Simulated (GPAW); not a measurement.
**Energy-loss spectra of TePb at finite momentum**

What would EELS show for TePb at finite q?

Calculated with GPAW 26.7.0; DFT, LDA, plane-wave PAW (GPAW data sets), scalar-relativistic, RPA, finite momentum transfer.

### Step 1. Starting point

Symmetry: Fm-3m, No. 225, cubic system. The conventional cell has a = 6.462 Å, b = 6.462 Å, c = 6.462 Å, α = 90.00°, β = 90.00°, γ = 90.00°. Nearest to Pb lie 6 Te at 3.23 Å. Nearest to Te lie 6 Pb at 3.23 Å. Farther neighbours and most contacts between anions are not listed.

### Step 2. Ground state

First the ground state: is it a metal or has it a gap?

This step: DFT, LDA, plane-wave PAW (GPAW data sets), scalar-relativistic, ground state (GPAW 26.7.0).

gs.py

```python
from ase import Atoms
from ase.dft.bandgap import bandgap
from gpaw import GPAW, PW, FermiDirac

atoms = Atoms(['Pb', 'Te'],
              cell=[[0.000000000000, 3.231000000000, 3.231000000000],
                    [3.231000000000, 0.000000000000, 3.231000000000],
                    [3.231000000000, 3.231000000000, 0.000000000000]],
              scaled_positions=[[0.000000000000, 0.000000000000, 0.000000000000],
                                [0.500000000000, 0.500000000000, 0.500000000000]],
              pbc=[True, True, True])
atoms.calc = GPAW(mode=PW(400), xc='LDA', kpts={'size': (6, 6, 6), 'gamma': True},
                  occupations=FermiDirac(0.05), maxiter=150, txt='gs.txt')
print('energy (eV)', atoms.get_potential_energy())
print('Fermi level (eV)', atoms.calc.get_fermi_level())
print('valence electrons', atoms.calc.get_number_of_electrons())
print('gap (eV)', bandgap(atoms.calc, output=None)[0])
print('direct gap (eV)', bandgap(atoms.calc, direct=True, output=None)[0])
atoms.calc.write('gs.gpw')
```

On the command line:

```bash
$ OMP_NUM_THREADS=1 python gs.py
```

Numbers of over 12 decimals in the logs are rounded to 6 here.

Output:

```text
__  _  _
 | _ |_)|_||  |
 |__||  | ||/\| - 26.7.0

Versions:
  Python: 3.12.14
  ASE:    3.29.0
  Numpy:  2.5.5
  Scipy:  1.18.1
  Libxc:  7.0.0

Input parameters:
  mode=PW(ecut=400.0),
  kpts=MonkhorstPack(size=(6, 6, 6), gamma=True),
  maxiter=150,
  occupations=Occupations(name='fermi-dirac', width=0.05, fixmagmom=False),
  xc=XC(name='LDA')

Diagonalizing LCAO Hamiltonian
Converting LCAO to pw mode

[...]
|          2 |       -11.265 |     2.000 |
|          3 |       -11.265 |     2.000 |
[...]
|         11 |         9.300 |     0.000 |
|         12 |         9.300 |     0.000 |

Gap: 0.617 eV
Transition (v -> c):
  (s=0, k=15, n=9, [0.50, 0.50, 0.50]) -> (s=0, k=15, n=10, [0.50, 0.50, 0.50])
No difference between direct/indirect transitions

--- standard output ---
energy (eV) -8.993924
Fermi level (eV) 5.644674
valence electrons 20.0
gap (eV) 0.616531
direct gap (eV) 0.616531
[key lines of the parts left out:]
Converged in 8 steps
Free energy:      -8.993954
dipole moment: (-27.419551, -27.419551, -27.419551)  # |e|*Ang
```

The job ended after 5.6 s (1 thread of Arm Neoverse V2, shared host; peak memory 0.14 GiB).

This step gave:

| Quantity | Value |
| --- | --- |
| energy | -8.994 eV |
| Fermi energy | 5.645 eV |
| gap on the k-mesh | 0.6165 eV |
| direct gap on the mesh | 0.6165 eV |
| electrons | 20 |

There is a gap, 0.62 eV on this mesh (points off the mesh can give less).

### Step 3. Bands for the response

At the fixed density, many empty bands are solved on the mesh of the response, since the spectrum sums over them.

This step: DFT, LDA, plane-wave PAW (GPAW data sets), scalar-relativistic, bands at fixed density (GPAW 26.7.0).

nscf.py

```python
from ase.dft.bandgap import bandgap
from gpaw import GPAW, FermiDirac

calc = GPAW('gs.gpw').fixed_density(kpts={'size': (16, 16, 16), 'gamma': True}, nbands=49, convergence={'bands': 43},
                                    occupations=FermiDirac(0.001), txt='nscf.txt')
print('gap (eV)', bandgap(calc, output=None)[0])
print('direct gap (eV)', bandgap(calc, direct=True, output=None)[0])
print('top band over the Fermi level (eV)', min(calc.get_eigenvalues(kpt=k)[42] for k in range(len(calc.get_ibz_k_points()))) - calc.get_fermi_level())
calc.write('full.gpw', mode='all')
```

On the command line:

```bash
$ OMP_NUM_THREADS=1 python nscf.py
```

Output:

```text
Diagonalizing LCAO Hamiltonian
Converting LCAO to pw mode
convergence criteria:
- Maximum integral of absolute [eigenst]ate change: 4e-08 eV^2 / valence electron
maximum number of iterations: 150

SCF iterations
|iter     |      energy | eigst |  dens |
|iter:   1||             | +3.63 |       |
|iter:   2||             | +2.33 |       |
|iter:   3||             | +1.44 |       |
[...]
|iter:  14||             | -6.78 |       |
|iter:  15||             | -7.32 |       |
|iter:  16||             | -7.78c|       |
SCF steps: 16
  __  _  _
 | _ |_)|_||  |
 |__||  | ||/\| - 26.7.0

Versions:
  Python: 3.12.14
  ASE:    3.29.0
  Numpy:  2.5.5
  Scipy:  1.18.1
  Libxc:  7.0.0

Input parameters:
  mode=PW(ecut=400.0),
  convergence={'bands': 43},
  gpts=array([24, 24, 24]),
  kpts=MonkhorstPack(size=(16, 16, 16), gamma=True),
  maxiter=150,
  nbands=49,
  occupations=Occupations(name='fermi-dirac', width=0.001, fixmagmom=False),
  parallel={},
  xc=XC(name='LDA')

--- standard output ---
gap (eV) 0.616531
direct gap (eV) 0.616531
top band over the Fermi level (eV) 27.947852
```

The job ended after 3.9 min (1 thread; peak memory 0.32 GiB).

### Step 4. Loss at finite momentum

The inverse dielectric function at finite momentum is what electrons and inelastic X-rays measure.

This step: DFT, LDA, plane-wave PAW (GPAW data sets), scalar-relativistic, RPA, finite momentum transfer (GPAW 26.7.0).

eels.py

```python
import numpy as np
from gpaw.response.df import DielectricFunction

df = DielectricFunction('full.gpw', frequencies={'type': 'nonlinear', 'domega0': 0.03, 'omega2': 8},
                        ecut=50,
                        eta=0.1,
                        nbands=43,
                        txt='df.txt')
for i, q_c in enumerate([[0.0000000000, 0.1250000000, 0.0000000000], [0.0000000000, 0.2500000000, 0.0000000000], [0.0000000000, 0.5000000000, 0.0000000000]]):
    df.get_eels_spectrum(xc='RPA', q_c=np.array(q_c), filename=f'eels_{i}.csv')
```

On the command line:

```bash
$ OMP_NUM_THREADS=1 python eels.py
```

Output:

```text
Using integrator: PointIntegrator
NonLinearFrequencyDescriptor(from 0.000 to 49.084 eV, 463 points)
Nonperiodic BCs:  [False False False]
Using integrator: PointIntegrator
NonLinearFrequencyDescriptor(from 0.000 to 49.084 eV, 463 points)
Nonperiodic BCs:  [False False False]

Calculating chi0 body with:
    Ground state adapter containing:
    Number of spins: 1
    Number of kpoints: 4096
    Number of irreducible kpoints: 145
    Number of completely occupied states: 10
    Number of partially occupied states: 10

    Linear response parametrization:
    q_c: [0.0, 0.125, 0.0]
    Number of frequency points: 463
    Planewave cutoff: 50.0
    Number of bands: 43
    Number of planewaves: 59
    Broadening (eta): 0.1

Integrating chi0 body.

Symmetries of q_c:
    Direct symmetries (Uq -> q): 6
    Indirect symmetries (TUq -> q): 0
In total 6 allowed symmetries.

816 groups of equivalent kpoints. 80.078125% reduction.

Integral kind: spectral function
```

The job ended after 2.5 min (1 thread; peak memory 0.31 GiB).

This step gave:

```
centre of weight of the strongest loss peak in the window : 14.19 eV
```

The momentum lies along (0.58, -0.58, 0.58); shown as far as the bands summed reach, 28 eV; sum at mesh points, not converged in k. Table of loss function −Im 1/ε(q,E) by energy loss; read off at these points:

| energy loss (eV) | q = 0.21 Å⁻¹ | q = 0.42 Å⁻¹ | q = 0.84 Å⁻¹ |
| --- | --- | --- | --- |
| 0.00 | 0 | 0 | 0 |
| 0.50 | 8.9e-4 | 7.6e-4 | 5.7e-4 |
| 1.00 | 0.00245 | 0.00182 | 0.00122 |
| 1.50 | 0.00675 | 0.00515 | 0.00272 |
| 2.00 | 0.0118 | 0.00951 | 0.00686 |
| 2.50 | 0.0171 | 0.0190 | 0.0108 |
| 3.00 | 0.0226 | 0.0272 | 0.0196 |
| 3.50 | 0.0371 | 0.0344 | 0.0301 |
| 4.00 | 0.0476 | 0.0348 | 0.0484 |
| 4.50 | 0.0788 | 0.0433 | 0.0694 |
| 5.00 | 0.137 | 0.0614 | 0.0839 |
| 5.50 | 0.235 | 0.0994 | 0.110 |
| 6.00 | 0.326 | 0.152 | 0.121 |
| 6.50 | 0.296 | 0.257 | 0.149 |
| 7.00 | 0.344 | 0.386 | 0.173 |
| 7.50 | 0.378 | 0.495 | 0.213 |
| 8.00 | 0.335 | 0.670 | 0.421 |
| 8.50 | 0.373 | 0.514 | 0.683 |
| 9.00 | 0.448 | 0.460 | 0.591 |
| 9.50 | 0.560 | 0.439 | 0.444 |
| 10.00 | 0.584 | 0.494 | 0.476 |
| 10.50 | 0.663 | 0.557 | 0.434 |
| 11.00 | 0.770 | 0.741 | 0.476 |
| 11.50 | 0.963 | 0.816 | 0.494 |
| 12.00 | 1.18 | 0.973 | 0.520 |
| 12.50 | 1.37 | 1.10 | 0.573 |
| 13.00 | 1.60 | 1.20 | 0.677 |
| 13.50 | 1.87 | 1.41 | 0.738 |
| 14.00 | 2.24 | 1.70 | 0.735 |
| 14.40 | 2.59 | 1.91 | 0.862 |
| 14.50 | 2.55 | 1.93 | 0.885 |
| 14.77 | 2.18 | 2.06 | 0.894 |
| 15.00 | 1.97 | 1.97 | 0.909 |
| 15.50 | 1.44 | 1.63 | 0.951 |
| 16.00 | 1.18 | 1.30 | 1.04 |
| 16.50 | 1.04 | 1.14 | 0.961 |
| 17.00 | 0.856 | 1.02 | 0.973 |
| 17.50 | 0.707 | 0.805 | 0.915 |
| 18.00 | 0.831 | 0.882 | 1.03 |
| 18.50 | 1.01 | 1.06 | 1.13 |
| 18.62 | 1.06 | 1.13 | 1.23 |
| 19.00 | 0.984 | 1.09 | 1.30 |
| 19.50 | 0.988 | 1.14 | 1.47 |
| 20.00 | 0.866 | 1.05 | 1.54 |
| 20.50 | 0.883 | 1.06 | 1.60 |
| 20.69 | 0.955 | 1.17 | 1.67 |
| 20.82 | 1.03 | 1.23 | 1.64 |
| 21.00 | 0.998 | 1.16 | 1.57 |
| 21.50 | 0.875 | 0.959 | 1.26 |
| 22.00 | 0.871 | 0.905 | 1.09 |
| 22.50 | 0.777 | 0.775 | 0.992 |
| 23.00 | 0.628 | 0.655 | 0.822 |
| 23.50 | 0.520 | 0.530 | 0.669 |
| 24.00 | 0.463 | 0.452 | 0.534 |
| 24.50 | 0.439 | 0.424 | 0.484 |
| 25.00 | 0.407 | 0.396 | 0.472 |
| 25.50 | 0.384 | 0.374 | 0.429 |
| 26.00 | 0.375 | 0.364 | 0.407 |
| 26.50 | 0.399 | 0.379 | 0.397 |
| 27.00 | 0.401 | 0.380 | 0.404 |
| 27.50 | 0.378 | 0.362 | 0.384 |

The most distinct maxima of the loss function −Im 1/ε(q,E) (q = 0.21 Å⁻¹) lie at 14.4 and 18.6 eV, the highest at 14.4 eV.

### Step 5. What came out

```json
{
  "centre of weight of the strongest loss peak in the window (loss at finite momentum, q = 0.21 per Å)": "14.2 eV"
}
```

In words: At q = 0.21 Å⁻¹ the loss function has distinct maxima near 14.4 eV, 18.7 eV and 20.9 eV. Heights and fine structure depend on the k-mesh and the broadening typed. Spin-orbit coupling is left out although heavy atoms are present. The window ends at 28 eV, and stronger loss can lie above it. Excitons are missing, and the LDA gap shifts the onset of loss.

[Machine, clock and banner lines and Python warnings are left out of the logs.]

[Logs are printed without paths, hosts, clocks, repeated set-up lines and the standing remarks that a program may print on its own settings, such as how far it seeks lower states.]

[Hosts, paths, dates, database ids (printed as entryN), source tags and the programs' standing remarks are cut or masked in the printed files.]
